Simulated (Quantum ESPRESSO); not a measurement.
# InP (F-43m): what a setting does to the phonons, part 3 of 8

Aim: how the phonons of InP (F-43m) move with one setting, and at what cost.

Quantum ESPRESSO 7.5; DFT LDA, scalar-relativistic, plane waves, PseudoDojo norm-conserving pseudopotentials.

So far. Step 6 (Modes with the sum rule): The rule moves no optical mode by more than 0.1 cm⁻¹. Step 7 (Modes along a direction of q (1 0 0)): The field moves one mode, from 304 to 334 cm⁻¹; the others stay. The relaxed cell has a = 5.823 Å (conventional setting).

The database entry behind the starting cell differs from later determinations by our own check (0.1 to 0.3 % short, probably kX units), so it need not match the best structure at ambient conditions.

## 11. Linear response at Γ, cutoff 35 Ry

It starts from a fresh copy of the ground state of step 10.

File ph.in:

```
phonons
 &inputph
    prefix='x',
    outdir='./tmp',
    fildyn='s.dyn',
    tr2_ph=1.0d-18,
    epsil=.true.,
 /
0.000000000000 0.000000000000 0.000000000000
```

On the command line:

```
$ OMP_NUM_THREADS=1 mpirun -n 4 ph.x -nk 4 -in ph.in > ph.out
```

Output:

```text
[banners, grids, parts of the stress and lines that vanish by symmetry left out]
[banner, memory and clock lines left out]
Program PHONON v.7.5

[...]
Exchange-correlation= PW
                           (   1   4   0   0   0   0   0)
[...]
kinetic-energy cut-off    =      35.0000  Ry
     charge density cut-off    =     140.0000  Ry
     convergence threshold     =      1.0E-18
[...]
Exchange-correlation= PW
                           (   1   4   0   0   0   0   0)
[...]
q = (   0.0000000   0.0000000   0.0000000 )
     25 Sym.Ops. (with q -> -q+G )
     G cutoff =  214.6764  (   9377 G-vectors)     FFT grid: ( 30, 30, 30)
     number of k points=    72
[...]
Mode symmetry, T_d (-43m)  point group:
[...]
Dielectric constant
[...]
End of electric fields calculation
          Dielectric constant in cartesian axis
          (      14.052797584       0.000000000      -0.000000000 )
[...]
Ey  (        0.00000        2.88513        0.00000 )
      Ez  (        0.00000       -0.00000        2.88513 )
           atom    2  P     Mean Z*:       -2.49311
      Ex  (       -2.49311        0.00000        0.00000 )
      Ey  (        0.00000       -2.49311        0.00000 )
      Ez  (        0.00000        0.00000       -2.49311 )
          Effective charges Sum: Mean:        0.39202
[...]
Effective charges (d Force / dE) in cartesian axis with asr applied:
           atom    1  In    Mean Z*:        2.68912
[...]
atom    2  P     Mean Z*:       -2.68912
[...]
q = (    0.000000000   0.000000000   0.000000000 )
[...]
freq (    1) =       0.053554 [THz] =       1.786358 [cm-1]
     freq (    2) =       0.053554 [THz] =       1.786358 [cm-1]
     freq (    3) =       0.053554 [THz] =       1.786358 [cm-1]
     freq (    4) =       9.298855 [THz] =     310.176428 [cm-1]
     freq (    5) =       9.298855 [THz] =     310.176428 [cm-1]
     freq (    6) =       9.298855 [THz] =     310.176428 [cm-1]
[...]
Mode symmetry, T_d (-43m)  point group:
     freq (   1-   3) =          1.8  [cm-1]   --> T_2  G_15 P_4   I+R
     freq (   4-   6) =        310.2  [cm-1]   --> T_2  G_15 P_4   I+R
```

Wall time 2.3 min (4 MPI ranks of Intel Xeon Platinum 8259CL at 2.50GHz (Skylake/Cascade Lake), shared host).

## 12. Self-consistent run for the response, cutoff 46 Ry

File scf.in:

```
 &control
    calculation='scf',
    prefix='x',
    outdir='./tmp',
    pseudo_dir='./pseudo',
    tprnfor=.true.,
    tstress=.true.,
 /
 &system
    ibrav=0,
    nat=2,
    ntyp=2,
    ecutwfc=46.0,
    occupations='fixed',
    nbnd=11,
 /
 &electrons
    conv_thr=1.0d-12,
    mixing_beta=0.7,
    electron_maxstep=100,
 /
ATOMIC_SPECIES
 In    114.8180  In.upf
 P      30.9738  P.upf
CELL_PARAMETERS angstrom
    -2.911347918    0.000000000    2.911347918
     0.000000000    2.911347918    2.911347918
    -2.911347918    2.911347918    0.000000000
ATOMIC_POSITIONS crystal
 In     0.000000000   0.000000000   0.000000000
 P      0.250000000   0.250000000   0.250000000
K_POINTS automatic
 12 12 12 0 0 0
```

On the command line:

```
$ OMP_NUM_THREADS=1 mpirun -n 4 pw.x -nk 4 -in scf.in > scf.out
```

Output:

```text
[banners, grids, parts of the stress and lines that vanish by symmetry left out]
[banner, memory and clock lines left out]
Program PWSCF v.7.5

[...]
kinetic-energy cutoff     =      46.0000  Ry
     charge density cutoff     =     184.0000  Ry
     scf convergence threshold =      1.0E-12
[...]
Exchange-correlation= SLA  PW   NOGX NOGC
                           (   1   4   0   0   0   0   0)
[...]
24 Sym. Ops. (no inversion) found
[...]
number of k points=    72
[...]
End of self-consistent calculation
[...]
highest occupied, lowest unoccupied level (ev):     7.1412    7.7349
!    total energy              =    -146.32311942 Ry
[...]
convergence has been achieved in  12 iterations
[...]
atom    1 type  1   force =    -0.00000000   -0.00000000   -0.00000000
     atom    2 type  2   force =     0.00000000    0.00000000    0.00000000
     Total force =     0.000000     Total SCF correction =     0.000000
[...]
total   stress  (Ry/bohr**3)                   (kbar)     P=     -369.25
[...]
XML data file, charge density, pseudopotentials, collected wavefunctions
```

The job ended after 17 s (4 MPI ranks).

## 13. Linear response at Γ, cutoff 46 Ry

It starts from a fresh copy of the ground state of step 12.

ph.in is that of step 11.

On the command line:

```
$ OMP_NUM_THREADS=1 mpirun -n 4 ph.x -nk 4 -in ph.in > ph.out
```

Output:

```text
[banners, grids, parts of the stress and lines that vanish by symmetry left out]
[banner, memory and clock lines left out]
Program PHONON v.7.5

[...]
Exchange-correlation= PW
                           (   1   4   0   0   0   0   0)
[...]
kinetic-energy cut-off    =      46.0000  Ry
     charge density cut-off    =     184.0000  Ry
     convergence threshold     =      1.0E-18
[...]
Exchange-correlation= PW
                           (   1   4   0   0   0   0   0)
[...]
q = (   0.0000000   0.0000000   0.0000000 )
     25 Sym.Ops. (with q -> -q+G )
     G cutoff =  282.1461  (  14163 G-vectors)     FFT grid: ( 36, 36, 36)
     number of k points=    72
[...]
Mode symmetry, T_d (-43m)  point group:
[...]
Dielectric constant
[...]
End of electric fields calculation
          Dielectric constant in cartesian axis
          (      13.192819188       0.000000000       0.000000000 )
[...]
Ey  (       -0.00000        2.47264        0.00000 )
      Ez  (       -0.00000        0.00000        2.47264 )
           atom    2  P     Mean Z*:       -2.49009
      Ex  (       -2.49009        0.00000       -0.00000 )
      Ey  (        0.00000       -2.49009       -0.00000 )
      Ez  (       -0.00000       -0.00000       -2.49009 )
          Effective charges Sum: Mean:       -0.01745
[...]
Effective charges (d Force / dE) in cartesian axis with asr applied:
           atom    1  In    Mean Z*:        2.48136
[...]
atom    2  P     Mean Z*:       -2.48136
[...]
q = (    0.000000000   0.000000000   0.000000000 )
[...]
freq (    1) =       0.047287 [THz] =       1.577321 [cm-1]
     freq (    2) =       0.047287 [THz] =       1.577321 [cm-1]
     freq (    3) =       0.047287 [THz] =       1.577321 [cm-1]
     freq (    4) =       9.108775 [THz] =     303.836028 [cm-1]
     freq (    5) =       9.108775 [THz] =     303.836028 [cm-1]
     freq (    6) =       9.108775 [THz] =     303.836028 [cm-1]
[...]
Mode symmetry, T_d (-43m)  point group:
     freq (   1-   3) =          1.6  [cm-1]   --> T_2  G_15 P_4   I+R
     freq (   4-   6) =        303.8  [cm-1]   --> T_2  G_15 P_4   I+R
```

Run time: 3.8 min. Hardware: 4 MPI ranks.

## 14. Self-consistent run for the response, cutoff 56 Ry

scf.in: that of step 12 with these lines changed.

```diff
@@ -12,3 +12,3 @@
     ntyp=2,
-    ecutwfc=46.0,
+    ecutwfc=56.0,
     occupations='fixed',
```

On the command line:

```
$ OMP_NUM_THREADS=1 mpirun -n 4 pw.x -nk 4 -in scf.in > scf.out
```

Output:

```text
[banners, grids, parts of the stress and lines that vanish by symmetry left out]
[banner, memory and clock lines left out]
Program PWSCF v.7.5

[...]
kinetic-energy cutoff     =      56.0000  Ry
     charge density cutoff     =     224.0000  Ry
     scf convergence threshold =      1.0E-12
[...]
Exchange-correlation= SLA  PW   NOGX NOGC
                           (   1   4   0   0   0   0   0)
[...]
24 Sym. Ops. (no inversion) found
[...]
number of k points=    72
[...]
c_bands:  1 eigenvalues not converged
[...]
End of self-consistent calculation
[...]
highest occupied, lowest unoccupied level (ev):     7.1372    7.7323
!    total energy              =    -146.43169101 Ry
[...]
convergence has been achieved in  10 iterations
[...]
atom    1 type  1   force =     0.00000000   -0.00000000   -0.00000000
     atom    2 type  2   force =     0.00000000   -0.00000000    0.00000000
     Total force =     0.000000     Total SCF correction =     0.000000
[...]
total   stress  (Ry/bohr**3)                   (kbar)     P=      -39.27
[...]
XML data file, charge density, pseudopotentials, collected wavefunctions
```

It took 16 s on 4 MPI ranks; 63 s of CPU time.

## 15. Zone-centre response, cutoff 56 Ry

It starts from a fresh copy of the ground state of step 14.

ph.in is that of step 13.

On the command line:

```
$ OMP_NUM_THREADS=1 mpirun -n 4 ph.x -nk 4 -in ph.in > ph.out
```

Output:

```text
[banners, grids, parts of the stress and lines that vanish by symmetry left out]
[banner, memory and clock lines left out]
Program PHONON v.7.5

[...]
Exchange-correlation= PW
                           (   1   4   0   0   0   0   0)
[...]
kinetic-energy cut-off    =      56.0000  Ry
     charge density cut-off    =     224.0000  Ry
     convergence threshold     =      1.0E-18
[...]
Exchange-correlation= PW
                           (   1   4   0   0   0   0   0)
[...]
q = (   0.0000000   0.0000000   0.0000000 )
     25 Sym.Ops. (with q -> -q+G )
     G cutoff =  343.4822  (  18883 G-vectors)     FFT grid: ( 40, 40, 40)
     number of k points=    72
[...]
Mode symmetry, T_d (-43m)  point group:
[...]
Dielectric constant
[...]
End of electric fields calculation
          Dielectric constant in cartesian axis
          (      13.167717918      -0.000000000      -0.000000000 )
[...]
Ey  (       -0.00000        2.45790        0.00000 )
      Ez  (       -0.00000        0.00000        2.45790 )
           atom    2  P     Mean Z*:       -2.49191
      Ex  (       -2.49191        0.00000        0.00000 )
      Ey  (        0.00000       -2.49191       -0.00000 )
      Ez  (        0.00000       -0.00000       -2.49191 )
          Effective charges Sum: Mean:       -0.03402
[...]
Effective charges (d Force / dE) in cartesian axis with asr applied:
           atom    1  In    Mean Z*:        2.47491
[...]
atom    2  P     Mean Z*:       -2.47491
[...]
q = (    0.000000000   0.000000000   0.000000000 )
[...]
freq (    1) =       0.049219 [THz] =       1.641780 [cm-1]
     freq (    2) =       0.049219 [THz] =       1.641780 [cm-1]
     freq (    3) =       0.049219 [THz] =       1.641780 [cm-1]
     freq (    4) =       9.118233 [THz] =     304.151523 [cm-1]
     freq (    5) =       9.118233 [THz] =     304.151523 [cm-1]
     freq (    6) =       9.118233 [THz] =     304.151523 [cm-1]
[...]
Mode symmetry, T_d (-43m)  point group:
     freq (   1-   3) =          1.6  [cm-1]   --> T_2  G_15 P_4   I+R
     freq (   4-   6) =        304.2  [cm-1]   --> T_2  G_15 P_4   I+R
```

Run time: 5.3 min. Hardware: 4 MPI ranks.

The highest optical mode without the LO-TO term lies at 304.1 cm⁻¹, +0.3 from the run before.

## 16. Linear response at Γ, cutoff 70 Ry

It starts from a fresh copy of the ground state of step 4.

ph.in is that of step 15.

Output:

```text
[banners, grids, parts of the stress and lines that vanish by symmetry left out]
[banner, memory and clock lines left out]
Program PHONON v.7.5

[...]
Exchange-correlation= PW
                           (   1   4   0   0   0   0   0)
[...]
kinetic-energy cut-off    =      70.0000  Ry
     charge density cut-off    =     280.0000  Ry
     convergence threshold     =      1.0E-18
[...]
Exchange-correlation= PW
                           (   1   4   0   0   0   0   0)
[...]
q = (   0.0000000   0.0000000   0.0000000 )
     25 Sym.Ops. (with q -> -q+G )
     G cutoff =  429.3527  (  26301 G-vectors)     FFT grid: ( 45, 45, 45)
     number of k points=    72
[...]
Mode symmetry, T_d (-43m)  point group:
[...]
Dielectric constant
[...]
End of electric fields calculation
          Dielectric constant in cartesian axis
          (      13.173457304       0.000000000      -0.000000000 )
[...]
Ey  (       -0.00000        2.46921        0.00000 )
      Ez  (       -0.00000        0.00000        2.46921 )
           atom    2  P     Mean Z*:       -2.49197
      Ex  (       -2.49197       -0.00000        0.00000 )
      Ey  (       -0.00000       -2.49197       -0.00000 )
      Ez  (       -0.00000       -0.00000       -2.49197 )
          Effective charges Sum: Mean:       -0.02276
[...]
Effective charges (d Force / dE) in cartesian axis with asr applied:
           atom    1  In    Mean Z*:        2.48059
[...]
atom    2  P     Mean Z*:       -2.48059
[...]
q = (    0.000000000   0.000000000   0.000000000 )
[...]
freq (    1) =      -0.019239 [THz] =      -0.641737 [cm-1]
     freq (    2) =      -0.019239 [THz] =      -0.641737 [cm-1]
     freq (    3) =      -0.019239 [THz] =      -0.641737 [cm-1]
     freq (    4) =       9.118862 [THz] =     304.172493 [cm-1]
     freq (    5) =       9.118862 [THz] =     304.172493 [cm-1]
     freq (    6) =       9.118862 [THz] =     304.172493 [cm-1]
[...]
Mode symmetry, T_d (-43m)  point group:
     freq (   1-   3) =         -0.6  [cm-1]   --> T_2  G_15 P_4   I+R
     freq (   4-   6) =        304.2  [cm-1]   --> T_2  G_15 P_4   I+R
```

It took 9.9 min on 4 MPI ranks; 40 min of CPU time.

The highest optical mode without the LO-TO term lies at 304.2 cm⁻¹, +0.0 from the run before.

## 17. Self-consistent run for the response, cutoff 88 Ry

scf.in: that of step 14 with these lines changed.

```diff
@@ -12,3 +12,3 @@
     ntyp=2,
-    ecutwfc=56.0,
+    ecutwfc=88.0,
     occupations='fixed',
```

On the command line:

```
$ OMP_NUM_THREADS=1 mpirun -n 4 pw.x -nk 4 -in scf.in > scf.out
```

Output:

```text
[banners, grids, parts of the stress and lines that vanish by symmetry left out]
[banner, memory and clock lines left out]
Program PWSCF v.7.5

[...]
kinetic-energy cutoff     =      88.0000  Ry
     charge density cutoff     =     352.0000  Ry
     scf convergence threshold =      1.0E-12
[...]
Exchange-correlation= SLA  PW   NOGX NOGC
                           (   1   4   0   0   0   0   0)
[...]
24 Sym. Ops. (no inversion) found
[...]
number of k points=    72
[...]
c_bands:  1 eigenvalues not converged
[...]
End of self-consistent calculation
[...]
highest occupied, lowest unoccupied level (ev):     7.1365    7.7312
!    total energy              =    -146.43888659 Ry
[...]
convergence has been achieved in  10 iterations
[...]
atom    1 type  1   force =     0.00000000   -0.00000000   -0.00000000
     atom    2 type  2   force =    -0.00000000   -0.00000000    0.00000000
     Total force =     0.000000     Total SCF correction =     0.000000
[...]
total   stress  (Ry/bohr**3)                   (kbar)     P=        0.03
[...]
XML data file, charge density, pseudopotentials, collected wavefunctions
```

Run time: 32 s. Hardware: 4 MPI ranks.

## 18. Linear response at Γ, cutoff 88 Ry

It starts from a fresh copy of the ground state of step 17.

ph.in is that of step 16.

On the command line:

```
$ OMP_NUM_THREADS=1 mpirun -n 4 ph.x -nk 4 -in ph.in > ph.out
```

Output:

```text
[banners, grids, parts of the stress and lines that vanish by symmetry left out]
[banner, memory and clock lines left out]
Program PHONON v.7.5

[...]
Exchange-correlation= PW
                           (   1   4   0   0   0   0   0)
[...]
kinetic-energy cut-off    =      88.0000  Ry
     charge density cut-off    =     352.0000  Ry
     convergence threshold     =      1.0E-18
[...]
Exchange-correlation= PW
                           (   1   4   0   0   0   0   0)
[...]
q = (   0.0000000   0.0000000   0.0000000 )
     25 Sym.Ops. (with q -> -q+G )
     G cutoff =  539.7577  (  37117 G-vectors)     FFT grid: ( 48, 48, 48)
     number of k points=    72
[...]
Mode symmetry, T_d (-43m)  point group:
[...]
Dielectric constant
[...]
End of electric fields calculation
          Dielectric constant in cartesian axis
          (      13.174002785      -0.000000000       0.000000000 )
[...]
Ey  (       -0.00000        2.46938        0.00000 )
      Ez  (       -0.00000        0.00000        2.46938 )
           atom    2  P     Mean Z*:       -2.49195
      Ex  (       -2.49195        0.00000        0.00000 )
      Ey  (        0.00000       -2.49195        0.00000 )
      Ez  (       -0.00000        0.00000       -2.49195 )
          Effective charges Sum: Mean:       -0.02257
[...]
Effective charges (d Force / dE) in cartesian axis with asr applied:
           atom    1  In    Mean Z*:        2.48067
[...]
atom    2  P     Mean Z*:       -2.48067
[...]
q = (    0.000000000   0.000000000   0.000000000 )
[...]
freq (    1) =       0.051761 [THz] =       1.726567 [cm-1]
     freq (    2) =       0.051761 [THz] =       1.726567 [cm-1]
     freq (    3) =       0.051761 [THz] =       1.726567 [cm-1]
     freq (    4) =       9.118900 [THz] =     304.173779 [cm-1]
     freq (    5) =       9.118900 [THz] =     304.173779 [cm-1]
     freq (    6) =       9.118900 [THz] =     304.173779 [cm-1]
[...]
Mode symmetry, T_d (-43m)  point group:
     freq (   1-   3) =          1.7  [cm-1]   --> T_2  G_15 P_4   I+R
     freq (   4-   6) =        304.2  [cm-1]   --> T_2  G_15 P_4   I+R
```

Wall time 11 min (4 MPI ranks); 45 min of CPU time.

The highest optical mode without the LO-TO term lies at 304.2 cm⁻¹, +0.0 from the run before.

## 19. The series together: ecutwfc

No sum rule. Series, by row:

| ecutwfc (Ry) | mode 1 (cm⁻¹) | mode 2 (cm⁻¹) | mode 3 (cm⁻¹) | mode 4 (cm⁻¹) | mode 5 (cm⁻¹) | mode 6 (cm⁻¹) | mean ε∞ | pressure (GPa) | CPU time (s) |
| --- | --- | --- | --- | --- | --- | --- | --- | --- | --- |
| 24 | -339.1 | -339.1 | -339.1 | -2 | -2 | -2 | -347890 | -515.8 | 366.7 |
| 35 | 1.79 | 1.79 | 1.79 | 310.2 | 310.2 | 310.2 | 14.05 | -191.8 | 580.2 |
| 46 | 1.58 | 1.58 | 1.58 | 303.8 | 303.8 | 303.8 | 13.19 | -36.92 | 986.6 |
| 56 | 1.64 | 1.64 | 1.64 | 304.1 | 304.1 | 304.1 | 13.17 | -3.93 | 1336 |
| 70 | -0.64 | -0.64 | -0.64 | 304.2 | 304.2 | 304.2 | 13.17 | 0 | 2506 |
| 88 | 1.73 | 1.73 | 1.73 | 304.2 | 304.2 | 304.2 | 13.17 | 0 | 2823 |

Shifts of the modes along the series. The frequency less that of the tightest run, optical mode 1 by ecutwfc:

| ecutwfc (Ry) | frequency less that of the tightest run, optical mode 1 (cm⁻¹) |
| --- | --- |
| 24.0 | -643 |
| 35.0 | 6.01 |
| 46.0 | -0.33 |
| 56.0 | -0.02 |
| 70.0 | 0 |
| 88.0 | 0 |

The loosest runs are far off; in its optical modes the run next to the reference lies 0.00 cm⁻¹ from it.

## 20. Ground state, k mesh 2×2×2

scf.in: that of step 17 with these lines changed.

```diff
@@ -12,3 +12,3 @@
     ntyp=2,
-    ecutwfc=88.0,
+    ecutwfc=70.0,
     occupations='fixed',
@@ -32,2 +32,2 @@
 K_POINTS automatic
- 12 12 12 0 0 0
+ 2 2 2 0 0 0
```

On the command line:

```
$ OMP_NUM_THREADS=1 mpirun -n 4 pw.x -nk 2 -in scf.in > scf.out
```

Output:

```text
[banners, grids, parts of the stress and lines that vanish by symmetry left out]
[banner, memory and clock lines left out]
Program PWSCF v.7.5

[...]
kinetic-energy cutoff     =      70.0000  Ry
     charge density cutoff     =     280.0000  Ry
     scf convergence threshold =      1.0E-12
[...]
Exchange-correlation= SLA  PW   NOGX NOGC
                           (   1   4   0   0   0   0   0)
[...]
24 Sym. Ops. (no inversion) found
[...]
number of k points=     3
[...]
End of self-consistent calculation
[...]
highest occupied, lowest unoccupied level (ev):     7.5193    7.9597
!    total energy              =    -146.29522752 Ry
[...]
convergence has been achieved in  10 iterations
[...]
atom    1 type  1   force =    -0.00000000    0.00000000   -0.00000000
     atom    2 type  2   force =     0.00000000   -0.00000000    0.00000000
     Total force =     0.000000     Total SCF correction =     0.000000
[...]
total   stress  (Ry/bohr**3)                   (kbar)     P=       41.06
[...]
XML data file, charge density, pseudopotentials, collected wavefunctions
```

Run time: 2.7 s. Hardware: 4 MPI ranks.

(Part 3 of 8 ends here.)

[Host names and launcher messages were left out of these logs when they were recorded.]

[Logs are printed without paths, hosts, clocks, repeated set-up lines and the standing remarks that a program may print on its own settings, such as how far it seeks lower states.]

[Hosts, paths, dates, database ids (printed as entryN), source tags and the programs' standing remarks are cut or masked in the printed files.]
